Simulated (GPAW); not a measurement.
# Monolayer HfSeS: surface electronic structure, part 2 of 2

How far below the vacuum do the levels of monolayer HfSeS lie, and where along the normal do they sit? Spin–orbit coupling is left out of the bands unless a step names it.

GPAW 26.7.0; DFT, LDA, PAW datasets of GPAW, plane waves, scalar-relativistic.

So far, gap on the k-mesh (eV): step 2 (the crystal that the slab is cut from) 0.660.

## (4) Bands by layer (continued)

Electrostatic potential energy averaged over the atom's compensation charge by atom:

```
atom  electrostatic potential energy averaged over the atom's compensation charge (eV)
 Se1                                                                              -183
 Hf2                                                                               -96
  S3                                                                              -188
```

States with weight above 0.08 nearest the zero at K of the zone, within the window kept, -5.1 to 5.1 eV (levels that the program groups as degenerate share a row):

```
E (eV)  weight, total  weight, top  weight, middle  weight, bottom
 -4.14           1.00         0.23            0.12            0.39
 -3.93           1.00         0.01            0.10            0.60
 -3.60           1.00         0.47            0.24            0.06
 -2.16           1.00         0.11            0.17            0.49
 -2.08           1.00         0.47            0.04            0.31
 -1.98           1.00         0.50            0.32            0.04
  2.13           1.00         0.07            0.50            0.19
  2.90           1.00         0.15            0.44            0.14
  3.23           1.00         0.19            0.41            0.17
```

States with weight above 0.08 nearest the zero at Γ of the zone, within the window kept, -5.1 to 5.1 eV (levels that the program groups as degenerate share a row):

```
E (eV)  weight, total  weight, top  weight, middle  weight, bottom
 -4.38           1.00         0.21            0.35            0.32
 -3.02           2.00         0.18            0.53            0.64
 -1.12           1.00         0.34            0.15            0.23
  0.00           2.00         0.88            0.11            0.49
  1.50           2.00         0.12            0.82            0.26
  2.28           1.00         0.21            0.12            0.31
  4.63           1.00         0.31            0.10            0.41
```

States with weight above 0.08 nearest the zero at M of the zone, within the window kept, -5.1 to 5.1 eV (levels that the program groups as degenerate share a row):

```
E (eV)  weight, total  weight, top  weight, middle  weight, bottom
 -5.11           1.00         0.21            0.19            0.34
 -3.37           1.00         0.35            0.12            0.33
 -2.78           1.00         0.10            0.11            0.49
 -2.56           1.00         0.23            0.24            0.33
 -1.51           1.00         0.41            0.21            0.21
 -1.18           1.00         0.49            0.13            0.17
  0.85           1.00         0.17            0.23            0.30
  3.36           2.00         0.04            1.32            0.14
```

The largest force component on a free atom is 0.013 eV/Å, so the atoms are at rest for these settings too.

## (5) Core holes

System of this step: HfSeS. The cell holds 12 atoms: 4 Se, 4 Hf and 4 S. Its edges and angles: a = 7.404 Å, b = 7.404 Å, c = 17.972 Å, α = 90.0°, β = 90.0°, γ = 120.0°. It derives from HfSeS. How the cell was made: sheets cut from a layered crystal; 1 sheet. Regions: L1, 4 atoms (4 Se); L2, 4 atoms (4 Hf); L3, 4 atoms (4 S). Vacuum lies along c.

One site of each element is chosen, so the run gives levels and no shifts between sites. Each chosen atom gets a core hole in a self-consistent pass of its own, in a cell repeated 2×2×1 to part the hole from its images.

The input, run.py:

```python
import json
import numpy as np
from ase import Atoms
from ase.parallel import paropen
from gpaw import GPAW, PW, FermiDirac, Mixer, MixerDif, setup_paths

setup_paths.insert(0, '.')
atoms = Atoms(['Se', 'Se', 'Se', 'Se', 'Hf', 'Hf', 'Hf', 'Hf', 'S', 'S', 'S', 'S'],
              cell=[[7.404082, 0.0, 0.0], [-3.70204, 6.412122, 0.0], [0.0, 0.0, 17.972498]],
              scaled_positions=[[0.166667, 0.333333, 0.581235], [0.166667, 0.833333, 0.581235], [0.666667, 0.333333, 0.581235], [0.666667, 0.833333, 0.581235], [-0.0, -0.0, 0.49356], [-0.0, 0.5, 0.49356], [0.5, -0.0, 0.49356], [0.5, 0.5, 0.49356], [0.333333, 0.166667, 0.418967], [0.333333, 0.666667, 0.418967], [0.833333, 0.166667, 0.418967], [0.833333, 0.666667, 0.418967]],
              pbc=(True, True, False))
params = dict(mode=PW(420),
              xc='LDA',
              kpts={'size': (3, 3, 1), 'gamma': True},
              occupations=FermiDirac(0.02),
              nbands=-8,
              maxiter=200,
              txt='gs.txt',
              mixer=Mixer(0.05, 8, 80),
              poissonsolver={'dipolelayer': 'xy'})
atoms.calc = calc = GPAW(**params)
atoms.get_potential_energy()
ef = calc.get_fermi_level()
nk, ns = len(calc.get_ibz_k_points()), calc.get_number_of_spins()
out = dict(free=atoms.get_potential_energy(force_consistent=True), ef=ef, nel=calc.get_number_of_electrons(), cell=atoms.cell[:], frac=atoms.get_scaled_positions(wrap=False),
           eig=[[calc.get_eigenvalues(k, s) for k in range(nk)] for s in range(ns)], forces=atoms.get_forces(apply_constraint=False))
out['v'] = calc.get_electrostatic_potential().mean(axis=(0, 1))
out['site_potential'] = calc.get_atomic_electrostatic_potentials()
e0 = out['free'] + calc.get_reference_energy()
out['levels'] = {}
for i in [0, 4, 8]:
    hole = atoms.copy()
    hole.calc = GPAW(**{**params, 'charge': -1, 'txt': f'hole{i}.txt', 'setups': {**params.get('setups', {}), i: 'hole' + params.get('setups', {}).get(atoms[i].symbol, '')}})
    out['levels'][i] = hole.get_potential_energy(force_consistent=True) + hole.calc.get_reference_energy() - e0
    with paropen('out.json', 'w') as f:
        json.dump(out, f, default=lambda a: a.tolist())
```

Run with:

```
$ gpaw-setup -f LDA Se > setup.log
$ gpaw-setup -f LDA Hf > setup.log
$ gpaw-setup -f LDA S > setup.log
$ gpaw-setup -f LDA --core-hole=3d,1.0 --name=hole Se > setup.log
$ gpaw-setup -f LDA --core-hole=2p,1.0 --name=hole S > setup.log
$ gpaw-setup -f LDA --core-hole=4f,1.0 --name=hole Hf > setup.log
$ OMP_NUM_THREADS=1 mpirun -n 4 gpaw python run.py > run.log
```

Run time: 5.3 min. Hardware: 4 MPI ranks of Arm Neoverse V1, shared host; 21 min of CPU time.

Numbers from this step:

```yaml
free_energy: -85.3700 eV
fermi_energy: -1.793 eV
gap_on_the_k_mesh: 0.8343 eV
ionisation_potential_upper_face: 6.070 eV
upper_vacuum_level_less_the_lowest_empty_level_kohn_sham_affinity: 5.236 eV
ionisation_potential_lower_face: 5.969 eV
```

Each level is the free energy with the hole less that without it. The electron stays in the lowest empty state, so these are excitation energies, not binding energies. The hole's nearest image is 7.4 Å away, and the holes carry no spin, so absolute levels are rough.

```
atom   region  shell  level (eV)  shift (eV)  j lines (eV)  doubts
 Se1  layer 1     3d       54.11           -             -       -
 Hf5  layer 2     4f       17.03           -             -       -
  S9  layer 3     2p      162.55           -             -       -
```

Levels of p, d and f shells are means over their two j lines, weighted by degeneracy; the splitting comes from the atom's own solve. 

## (6) Constant-energy maps

System of this step: HfSeS. The cell holds 3 atoms: 1 Se, 1 Hf and 1 S. Its edges and angles: a = 3.702 Å, b = 3.702 Å, c = 17.972 Å, α = 90.0°, β = 90.0°, γ = 120.0°. It derives from HfSeS. How the cell was made: sheets cut from a layered crystal; 1 sheet. Regions: L1, 1 atom (1 Se); L2, 1 atom (1 Hf); L3, 1 atom (1 S). Vacuum lies along c.

Analysers record intensity over the zone at fixed energy, so the same weights are taken on a square grid of wave vectors.

The input, run.py:

```python
import json
import numpy as np
from ase import Atoms
from ase.parallel import paropen
from gpaw import GPAW, PW, FermiDirac, Mixer, MixerDif, setup_paths

atoms = Atoms(['Se', 'Hf', 'S'],
              cell=[[3.702041, 0.0, 0.0], [-1.85102, 3.206061, 0.0], [0.0, 0.0, 17.972498]],
              scaled_positions=[[0.333333, 0.666667, 0.581235], [-0.0, -0.0, 0.49356], [0.666667, 0.333333, 0.418967]],
              pbc=(True, True, False))
params = dict(mode=PW(420),
              xc='LDA',
              kpts={'size': (12, 12, 1), 'gamma': True},
              occupations=FermiDirac(0.02),
              nbands=-8,
              maxiter=200,
              txt='gs.txt',
              mixer=Mixer(0.05, 8, 80),
              poissonsolver={'dipolelayer': 'xy'})
atoms.calc = calc = GPAW(**params)
atoms.get_potential_energy()
ef = calc.get_fermi_level()
nk, ns = len(calc.get_ibz_k_points()), calc.get_number_of_spins()
out = dict(free=atoms.get_potential_energy(force_consistent=True), ef=ef, nel=calc.get_number_of_electrons(), cell=atoms.cell[:], frac=atoms.get_scaled_positions(wrap=False),
           eig=[[calc.get_eigenvalues(k, s) for k in range(nk)] for s in range(ns)], forces=atoms.get_forces(apply_constraint=False))
out['v'] = calc.get_electrostatic_potential().mean(axis=(0, 1))
kpts = [[0.284124, -0.262029, 0.0], [0.373609, -0.306771, 0.0], [0.463093, -0.351513, 0.0], [-0.447422, -0.396255, 0.0], ..., [0.0, 0.0, 0.0]]  # list cut here
bands = calc.fixed_density(kpts=kpts, symmetry='off', txt='bands.txt', convergence={'bands': -2})
out['band_e'] = [[bands.get_eigenvalues(k, s) for k in range(len(kpts))] for s in range(ns)]
bands.write('bands.gpw', mode='all')
with paropen('out.json', 'w') as f:
    json.dump(out, f, default=lambda a: a.tolist())
```

Run with:

```
$ OMP_NUM_THREADS=1 mpirun -n 4 gpaw python run.py > run.log
```

The job ended after 89 s (4 MPI ranks).

This step gave:

- free energy: -21.36 eV
- Fermi energy: -1.773 eV
- gap on the k-mesh: 0.8471 eV
- ionisation potential, upper face: 6.074 eV
- upper vacuum level less the lowest empty level (Kohn–Sham affinity): 5.227 eV
- ionisation potential, lower face: 5.982 eV

A(k, E = -0.30 eV), top over kx and ky. Zero: valence-band maximum; centre [0, 0, 0]; axes [1, 0, 0], [0, 1, 0].

Ten even steps from '_' (0.01 eV⁻¹) to '@' (1.12 eV⁻¹):
```
__________________________________
__________________________________
__________________________________
__________________________________
__________________________________
__________________________________
__________________________________
______________==##==______________
______________@@..@@______________
______________==##==______________
__________________________________
__________________________________
__________________________________
__________________________________
__________________________________
__________________________________
__________________________________
```
Columns: kx (Å⁻¹) from -1.22 to 1.22; rows upwards: ky (Å⁻¹) from -1.22 to 1.22.

A(k, E = -0.80 eV), top over kx and ky. Zero: valence-band maximum; centre [0, 0, 0]; axes [1, 0, 0], [0, 1, 0].

Ten even steps from '0' (0.01 eV⁻¹) to '9' (2.62 eV⁻¹):
```
90000000000000009
11000000000000011
11000000000000011
80000000000000008
10000001110000001
00000031213000000
00000814241800000
00001138083110000
00006050005060000
00001138083110000
00000814241800000
00000031213000000
10000001110000001
80000000000000008
11000000000000011
11000000000000011
90000000000000009
```
Columns: kx (Å⁻¹) from -1.22 to 1.22; rows upwards: ky (Å⁻¹) from -1.22 to 1.22.

Levels are drawn here with a half width of 0.05 eV, so heights of A(k,E) don't compare between steps with other widths.

In the map at -0.30 eV the intensity peaks 0.15 Å⁻¹ from the map's centre (the map runs past the first zone), and 3 % of the points pass 30 % of that peak; the grid step of 0.15 Å⁻¹ is coarse against sharp contours.

## (7) Summary of results

```
ionisation potential          : 6.07 eV (upper face; lower face 5.98 eV)
electron affinity (Kohn–Sham) : 5.23 eV (slab's lowest empty level against the upper vacuum)
```

In words: The valence top of monolayer HfSeS lies 6.07 eV (upper face; lower face 5.98 eV) below the vacuum and the lowest empty level 5.23 eV below the vacuum of the upper face. The gap on the path is indirect, from Γ to M. The scalar-relativistic gap is 0.19 eV wider than in the crystal as given, the usual direction, since the bands that disperse along the stacking narrow in few sheets; relaxation of the sheet may add to it. The structure comes from a computed Materials Project entry, not from a measurement. The in-plane lattice is the parent's, not this functional's own, and band edges are sensitive to such strain. Spin–orbit coupling is left out, which matters for the heavy atoms here. The affinity uses the Kohn–Sham gap, which is too small, so the true affinity is lower and the true ionisation potential usually higher.

[Logs are printed without paths, hosts, clocks, repeated set-up lines and the standing remarks that a program may print on its own settings, such as how far it seeks lower states.]

[Hosts, paths, dates, database ids (printed as entryN), source tags and the programs' standing remarks are cut or masked in the printed files.]

[Maps of the electrostatic potential energy from the unnamed code leave out the sawtooth potential of an applied field or a dipole correction, so their vacuum need not be flat; work functions include it.]
